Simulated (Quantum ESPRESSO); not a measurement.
# AgBr: band edges, effective masses and transport, part 2 of 5

Aim: where do the bands of AgBr have their extrema, how heavy are electrons and holes, and what Seebeck coefficient follows?

Quantum ESPRESSO 7.5; DFT LDA, scalar-relativistic, plane waves, PseudoDojo norm-conserving pseudopotentials.

So far, gap on the ground-state mesh (eV): step 2 (a first look on a coarse mesh) 0.375.

The database entry behind the starting cell differs from later determinations by our own check (about 0.6 % short of the room-temperature cell), so it need not match the best structure at ambient conditions.

## (3) Relaxing the structure

Band edges move by tens of meV for each per cent of volume, so cell and ions are relaxed before anything is read from the bands.

File relax.in:

```
&CONTROL
  calculation   = 'vc-relax'
  prefix        = 'x'
  outdir        = './tmp'
  pseudo_dir    = './pseudo'
  tprnfor       = .true.
  tstress       = .true.
  forc_conv_thr = 2.0d-05
  etot_conv_thr = 1.0d-07
  nstep         = 40
/
&SYSTEM
  ibrav       = 0
  nat         = 2
  ntyp        = 2
  ecutwfc     = 86.0
  occupations = 'fixed'
  nbnd        = 15
/
&ELECTRONS
  conv_thr         = 1.0d-11
  mixing_beta      = 0.7
  electron_maxstep = 100
/
&IONS
/
&CELL
  press_conv_thr = 0.1
/
ATOMIC_SPECIES
 Ag    107.8682  Ag.upf
 Br     79.9040  Br.upf
CELL_PARAMETERS angstrom
     0.000000000    2.870150000    2.870150000
     2.870150000    0.000000000    2.870150000
     2.870150000    2.870150000    0.000000000
ATOMIC_POSITIONS crystal
 Ag     0.000000000   0.000000000   0.000000000
 Br     0.500000000   0.500000000   0.500000000
K_POINTS automatic
 10 10 10 0 0 0
```

Run with:

```sh
$ OMP_NUM_THREADS=1 mpirun -n 4 pw.x -nk 4 -in relax.in > relax.out
```

The program printed:

```text
[banner, memory and clock lines left out]
Program PWSCF v.7.5

     Message from routine setup:
     using ibrav=0 with symmetry is DISCOURAGED, use correct ibrav instead

     G-vector sticks info

     bravais-lattice index     =            0
     lattice parameter (alat)  =       7.6704  a.u.
     unit-cell volume          =     319.1100 (a.u.)^3
     number of atoms/cell      =            2
     number of atomic types    =            2
     number of electrons       =        26.00
     number of Kohn-Sham states=           15
     kinetic-energy cutoff     =      86.0000  Ry
     charge density cutoff     =     344.0000  Ry
     scf convergence threshold =      1.0E-11
     mixing beta               =       0.7000
     number of iterations used =            8  plain     mixing
     energy convergence thresh.=      1.0E-07
     force convergence thresh. =      2.0E-05
     press convergence thresh. =      1.0E-01
     Exchange-correlation= SLA  PW   NOGX NOGC
                           (   1   4   0   0   0   0   0)
     nstep                     =           40

     celldm(1)=   7.670408  celldm(2)=   0.000000  celldm(3)=   0.000000
     celldm(4)=   0.000000  celldm(5)=   0.000000  celldm(6)=   0.000000

     crystal axes: (cart. coord. in units of alat)
               a(1) = (   0.000000   0.707107   0.707107 )
               a(2) = (   0.707107   0.000000   0.707107 )
               a(3) = (   0.707107   0.707107   0.000000 )

     reciprocal axes: (cart. coord. in units 2 pi/alat)
               b(1) = ( -0.707107  0.707107  0.707107 )
               b(2) = (  0.707107 -0.707107  0.707107 )
               b(3) = (  0.707107  0.707107 -0.707107 )

     PseudoPot. # 1 for Ag read from file:
     ./pseudo/Ag.upf
     Pseudo is Norm-conserving + core correction, Zval = 19.0
     Using radial grid of 1484 points,  6 beta functions with:
                l(1) =   0
                l(2) =   0
                l(3) =   1
                l(4) =   1
                l(5) =   2
                l(6) =   2

     PseudoPot. # 2 for Br read from file:
     ./pseudo/Br.upf
     Pseudo is Norm-conserving + core correction, Zval =  7.0
     Using radial grid of 1084 points,  6 beta functions with:
                l(1) =   0
                l(2) =   0
                l(3) =   1
                l(4) =   1
                l(5) =   2
                l(6) =   2

     atomic species   valence    mass     pseudopotential
     Ag               19.00   107.86820     Ag( 1.00)
     Br                7.00    79.90400     Br( 1.00)

     48 Sym. Ops., with inversion, found

   Cartesian axes

     site n.     atom                  positions (alat units)
         1        Ag     tau(   1) = (   0.0000000   0.0000000   0.0000000  )
         2        Br     tau(   2) = (   0.7071068   0.7071068   0.7071068  )

     number of k points=    47
                       cart. coord. in units 2pi/alat
        k(    1) = (   0.0000000   0.0000000   0.0000000), wk =   0.0020000
        k(    2) = (   0.0707107   0.0707107  -0.0707107), wk =   0.0160000
        k(    3) = (   0.1414214   0.1414214  -0.1414214), wk =   0.0160000
        k(    4) = (   0.2121320   0.2121320  -0.2121320), wk =   0.0160000
        k(    5) = (   0.2828427   0.2828427  -0.2828427), wk =   0.0160000
        k(    6) = (  -0.3535534  -0.3535534   0.3535534), wk =   0.0080000
        k(    7) = (   0.1414214  -0.0000000   0.0000000), wk =   0.0120000
        k(    8) = (   0.2121320   0.0707107  -0.0707107), wk =   0.0480000
        k(    9) = (   0.2828427   0.1414214  -0.1414214), wk =   0.0480000
        k(   10) = (   0.3535534   0.2121320  -0.2121320), wk =   0.0480000
        k(   11) = (  -0.2828427  -0.4242641   0.4242641), wk =   0.0480000
        k(   12) = (  -0.2121320  -0.3535534   0.3535534), wk =   0.0480000
        k(   13) = (  -0.1414214  -0.2828427   0.2828427), wk =   0.0480000
        k(   14) = (  -0.0707107  -0.2121320   0.2121320), wk =   0.0480000
        k(   15) = (   0.0000000  -0.1414214   0.1414214), wk =   0.0240000
        k(   16) = (   0.2828427  -0.0000000   0.0000000), wk =   0.0120000
[...]
Dense  grid:    34333 G-vectors     FFT dimensions: (  45,  45,  45)

     Initial potential from superposition of free atoms

     starting charge      25.9997, renormalised to      26.0000
     Starting wfcs are   14 randomized atomic wfcs +    1 random wfcs

     per-process dynamical memory:    35.4 Mb

     Self-consistent Calculation

     iteration #  1     ecut=    86.00 Ry     beta= 0.70
     Davidson diagonalization with overlap
     ethr =  1.00E-02,  avg # of iterations =  3.6

     Threshold (ethr) on eigenvalues was too large:
     Diagonalizing with lowered threshold

     Davidson diagonalization with overlap
     ethr =  9.21E-05,  avg # of iterations =  3.9

     total energy              =    -341.55859162 Ry
     estimated scf accuracy    <       0.02437994 Ry

     iteration #  2     ecut=    86.00 Ry     beta= 0.70
     Davidson diagonalization with overlap
     ethr =  9.38E-05,  avg # of iterations =  2.0

     total energy              =    -341.56538757 Ry
     estimated scf accuracy    <       0.02183322 Ry

     iteration #  3     ecut=    86.00 Ry     beta= 0.70
     Davidson diagonalization with overlap
     ethr =  8.40E-05,  avg # of iterations =  2.0

     total energy              =    -341.56989148 Ry
     estimated scf accuracy    <       0.00010528 Ry

     iteration #  4     ecut=    86.00 Ry     beta= 0.70
     Davidson diagonalization with overlap
     ethr =  4.05E-07,  avg # of iterations =  2.8

     total energy              =    -341.56992036 Ry
     estimated scf accuracy    <       0.00001609 Ry

     iteration #  5     ecut=    86.00 Ry     beta= 0.70
     Davidson diagonalization with overlap
     ethr =  6.19E-08,  avg # of iterations =  2.0

     total energy              =    -341.56992199 Ry
     estimated scf accuracy    <       0.00000091 Ry

     iteration #  6     ecut=    86.00 Ry     beta= 0.70
     Davidson diagonalization with overlap
     ethr =  3.49E-09,  avg # of iterations =  2.0

     total energy              =    -341.56992225 Ry
     estimated scf accuracy    <       0.00000008 Ry

     iteration #  7     ecut=    86.00 Ry     beta= 0.70
     Davidson diagonalization with overlap
     ethr =  3.26E-10,  avg # of iterations =  2.0

     total energy              =    -341.56992227 Ry
     estimated scf accuracy    <          6.1E-10 Ry

     iteration #  8     ecut=    86.00 Ry     beta= 0.70
     Davidson diagonalization with overlap
     ethr =  2.36E-12,  avg # of iterations =  3.2

[...]
atomic species   valence    mass     pseudopotential
     Ag               19.00   107.86820     Ag( 1.00)
     Br                7.00    79.90400     Br( 1.00)

     48 Sym. Ops., with inversion, found

   Cartesian axes

     site n.     atom                  positions (alat units)
         1        Ag     tau(   1) = (   0.0000000   0.0000000  -0.0000000  )
         2        Br     tau(   2) = (   0.6877685   0.6877685   0.6877685  )

     number of k points=    47
                       cart. coord. in units 2pi/alat
[...]
k(   40) = (   0.0000000  -0.2907955   0.4361933), wk =   0.0480000
        k(   41) = (  -0.1453978  -0.5815910   0.7269888), wk =   0.0480000
        k(   42) = (  -0.0726989  -0.5088922   0.6542899), wk =   0.0960000
        k(   43) = (  -0.0000000  -0.4361933   0.5815910), wk =   0.0480000
        k(   44) = (  -0.7269888   0.1453978  -0.0000000), wk =   0.0240000
        k(   45) = (  -0.1453978  -0.4361933   0.7269888), wk =   0.0480000
        k(   46) = (  -0.0726989  -0.3634944   0.6542899), wk =   0.0480000
        k(   47) = (  -0.7269888   0.2907955  -0.0000000), wk =   0.0240000

     Dense  grid:    31415 G-vectors     FFT dimensions: (  45,  45,  45)

     Initial potential from superposition of free atoms

     starting charge      25.9997, renormalised to      26.0000
     Starting wfcs are   14 randomized atomic wfcs +    1 random wfcs

     per-process dynamical memory:    35.3 Mb

     Self-consistent Calculation

[...]
total energy              =    -341.57389372 Ry
[...]
iteration #  4     ecut=    86.00 Ry     beta= 0.70
     Davidson diagonalization with overlap
     ethr =  3.49E-07,  avg # of iterations =  2.3

     total energy              =    -341.57392224 Ry
     estimated scf accuracy    <       0.00001519 Ry

     iteration #  5     ecut=    86.00 Ry     beta= 0.70
     Davidson diagonalization with overlap
     ethr =  5.84E-08,  avg # of iterations =  2.0

     total energy              =    -341.57392338 Ry
     estimated scf accuracy    <       0.00000115 Ry

     iteration #  6     ecut=    86.00 Ry     beta= 0.70
     Davidson diagonalization with overlap
     ethr =  4.43E-09,  avg # of iterations =  2.0

     total energy              =    -341.57392376 Ry
     estimated scf accuracy    <       0.00000015 Ry

     iteration #  7     ecut=    86.00 Ry     beta= 0.70
     Davidson diagonalization with overlap
     ethr =  5.79E-10,  avg # of iterations =  2.0

     total energy              =    -341.57392379 Ry
     estimated scf accuracy    <          2.1E-09 Ry

     iteration #  8     ecut=    86.00 Ry     beta= 0.70
     Davidson diagonalization with overlap
     ethr =  8.23E-12,  avg # of iterations =  2.3

     total energy              =    -341.57392379 Ry
     estimated scf accuracy    <          3.9E-10 Ry

     iteration #  9     ecut=    86.00 Ry     beta= 0.70
     Davidson diagonalization with overlap
     ethr =  1.52E-12,  avg # of iterations =  2.0

     total energy              =    -341.57392380 Ry
     estimated scf accuracy    <          4.6E-12 Ry

     iteration # 10     ecut=    86.00 Ry     beta= 0.70
     Davidson diagonalization with overlap
     ethr =  1.00E-13,  avg # of iterations =  1.4

     total energy              =    -341.57392380 Ry
     estimated scf accuracy    <          1.5E-12 Ry

     iteration # 11     ecut=    86.00 Ry     beta= 0.70
     Davidson diagonalization with overlap
     ethr =  1.00E-13,  avg # of iterations =  1.0

     End of self-consistent calculation

          k = 0.0000 0.0000 0.0000 (  3839 PWs)   bands (ev):

[...]
k = 0.1454-0.0000 0.0000 (  3927 PWs)   bands (ev):

[...]
k = 0.3635 0.2181-0.2181 (  3944 PWs)   bands (ev):

[...]
k = 0.0000-0.1454 0.1454 (  3931 PWs)   bands (ev):

[...]
k = 0.2908-0.0000 0.0000 (  3951 PWs)   bands (ev):

[...]
k = 0.3635 0.0727-0.0727 (  3957 PWs)   bands (ev):

[...]
k = 0.4362 0.1454-0.1454 (  3970 PWs)   bands (ev):

[...]
k = 0.0000-0.2908 0.2908 (  3937 PWs)   bands (ev):

[...]
k = 0.4362 0.0000-0.0000 (  3960 PWs)   bands (ev):

[...]
k = 0.5089 0.0727-0.0727 (  3965 PWs)   bands (ev):

[...]
k = 0.5816-0.0000 0.0000 (  3988 PWs)   bands (ev):

[...]
k = 0.0000-0.5816 0.5816 (  3949 PWs)   bands (ev):

[...]
k = 0.2908 0.1454-0.0000 (  3949 PWs)   bands (ev):

[...]
k = 0.3635 0.2181-0.0727 (  3952 PWs)   bands (ev):

[...]
k = 0.4362 0.1454-0.0000 (  3958 PWs)   bands (ev):

[...]
k =-0.2181-0.5089 0.6543 (  3964 PWs)   bands (ev):

[...]
k =-0.1454-0.4362 0.5816 (  3961 PWs)   bands (ev):

[...]
k =-0.0727-0.3635 0.5089 (  3962 PWs)   bands (ev):

[...]
k = 0.0000-0.2908 0.4362 (  3954 PWs)   bands (ev):

   -80.9280 -44.5238 -44.5230 -44.5223  -5.7852   3.9127   4.7385   5.0914
     6.4095   6.5229   7.0460   7.1832   8.9479  13.8296  14.6438

          k =-0.1454-0.5816 0.7270 (  3980 PWs)   bands (ev):

   -80.9280 -44.5241 -44.5229 -44.5228  -5.7445   4.2184   5.2420   5.4088
     6.2982   6.5517   6.8840   6.9033   7.5675  11.5622  16.3302

          k =-0.0727-0.5089 0.6543 (  3955 PWs)   bands (ev):

   -80.9280 -44.5240 -44.5232 -44.5228  -5.6958   4.4137   4.8157   5.1272
     6.3869   6.6167   6.7743   7.0632   7.5992  12.0539  16.2307

          k =-0.0000-0.4362 0.5816 (  3958 PWs)   bands (ev):

   -80.9280 -44.5237 -44.5236 -44.5227  -5.6828   4.2985   4.6844   4.8684
     6.4477   6.5785   6.8974   7.0376   8.0706  12.8445  15.7959

          k =-0.7270 0.1454-0.0000 (  3962 PWs)   bands (ev):

   -80.9280 -44.5242 -44.5230 -44.5229  -5.7032   4.4639   5.2488   5.3971
     6.4245   6.6596   6.6694   6.6989   7.1773  11.1989  16.2572

          k =-0.1454-0.4362 0.7270 (  3967 PWs)   bands (ev):

   -80.9280 -44.5239 -44.5233 -44.5227  -5.7026   4.1958   4.7686   4.9865
     6.5032   6.5576   6.9321   6.9849   8.0199  12.9802  15.7540

          k =-0.0727-0.3635 0.6543 (  3954 PWs)   bands (ev):

   -80.9280 -44.5238 -44.5235 -44.5228  -5.6796   4.3435   4.7588   4.8115
     6.5298   6.5843   6.8013   7.0973   7.7899  13.2194  15.6774

          k =-0.7270 0.2908-0.0000 (  3956 PWs)   bands (ev):

   -80.9280 -44.5239 -44.5234 -44.5229  -5.6773   4.6362   4.6418   4.9580
     6.6597   6.6964   6.6976   6.7574   7.4945  12.7110  16.5989

     highest occupied, lowest unoccupied level (ev):     9.3917    9.7720

!    total energy              =    -341.57392380 Ry
     estimated scf accuracy    <          2.3E-14 Ry

     The total energy is the sum of the following terms:
     one-electron contribution =    -180.04557396 Ry
     hartree contribution      =     100.57646045 Ry
     xc contribution           =     -56.46772994 Ry
     ewald contribution        =    -205.63708034 Ry

     convergence has been achieved in  11 iterations

     Forces acting on atoms (cartesian axes, Ry/au):

     atom    1 type  1   force =    -0.00000000    0.00000000   -0.00000000
     atom    2 type  2   force =     0.00000000   -0.00000000    0.00000000

     Total force =     0.000000     Total SCF correction =     0.000000

     Computing stress (Cartesian axis) and pressure

          total   stress  (Ry/bohr**3)                   (kbar)     P=       -0.12
  -0.00000082   0.00000000  -0.00000000           -0.12        0.00       -0.00
   0.00000000  -0.00000082   0.00000000            0.00       -0.12        0.00
  -0.00000000   0.00000000  -0.00000082           -0.00        0.00       -0.12

     XML data file, charge density, pseudopotentials, collected wavefunctions
```

Wall time 86 s (4 MPI ranks of Arm Neoverse V1, shared host); peak memory 0.08 GiB; 5.7 min of CPU time.

The steps of the relaxation:

```tsv
step	energy less that of the first step (eV)	largest force (eV/Å)	volume (Å³)
1	0.0000	0.0000	47.29
2	-0.0241	0.0000	46.27
3	-0.0477	0.0000	44.77
4	-0.0544	0.0000	43.34
5	-0.0545	0.0000	43.52
6	-0.0545	0.0000	43.51
7	-0.0544	0.0000	43.51
```

```tsv
conventional cell, symmetrised	before	after	change
a (Å)	5.740	5.583	-2.7 %
b (Å)	5.740	5.583	-2.7 %
c (Å)	5.740	5.583	-2.7 %
volume (Å³/atom)	23.64	21.76	-8.0 %
```

The relaxed structure:

```
Ag Br
1.0
     0.00000    2.79166    2.79166
     2.79166    0.00000    2.79166
     2.79166    2.79166    0.00000
Ag Br
1 1
Cartesian
  0.0000 0.0000 0.0000
  2.7917 2.7917 2.7917
```

Numbers from this step:

```
free energy                  : -4647.3500 eV
energy per atom              : -2323.6750 eV
volume per atom              : 21.76 Å³
pressure                     : -0.01200 GPa
gap on the ground-state mesh : 0.3803 eV
```

The cell shrank by 8.0 % in volume.

[end of part 2 of 5]

[Launcher and loader lines and one remark on files are left out of these logs.]

[Logs are printed without paths, hosts, clocks, repeated set-up lines and the standing remarks that a program may print on its own settings, such as how far it seeks lower states.]

[Hosts, paths, dates, database ids (printed as entryN), source tags and the programs' standing remarks are cut or masked in the printed files.]
